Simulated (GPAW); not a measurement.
Records of electronic-structure calculations.

```
Optical response of AlN
1.0
     0.00000    2.18399    2.18399
     2.18399    0.00000    2.18399
     2.18399    2.18399    0.00000
Al N
1 1
Direct
  0.00000 0.00000 0.00000
  0.25000 0.25000 0.25000
# method: DFT, LDA, plane-wave PAW (GPAW data sets), scalar-relativistic, RPA, optical limit
# program: GPAW 26.7.0
# settings: response mesh 14×14×14, line width 0.15 eV, local field cutoff 50 eV, cutoff 500 eV, RPA kernel
# cost: 1 run, 4.3 s in all on 1 thread of Arm Neoverse V1, shared host (the runs of this entry)
# notes: Excitons and phonon-assisted transitions are missing; LDA gaps are as a rule too small, which pulls the onset down and ε∞ up. Distinct maxima of Im ε, read by a parabola through the highest points, lie at 7.28 eV (7.6), 7.96 eV (7.5), 10.90 eV (4.8) and 12.50 eV (4.8).
# electronic dielectric constant ε∞, mean over x, y and z (by symmetry where fewer were run) (RPA): 4.48
# main peak of Im epsilon, first axis: 7.28 eV
```

[Machine, clock and banner lines and Python warnings are left out of the logs.]

[Logs are printed without paths, hosts, clocks, repeated set-up lines and the standing remarks that a program may print on its own settings, such as how far it seeks lower states.]

[Hosts, paths, dates, database ids (printed as entryN), source tags and the programs' standing remarks are cut or masked in the printed files.]
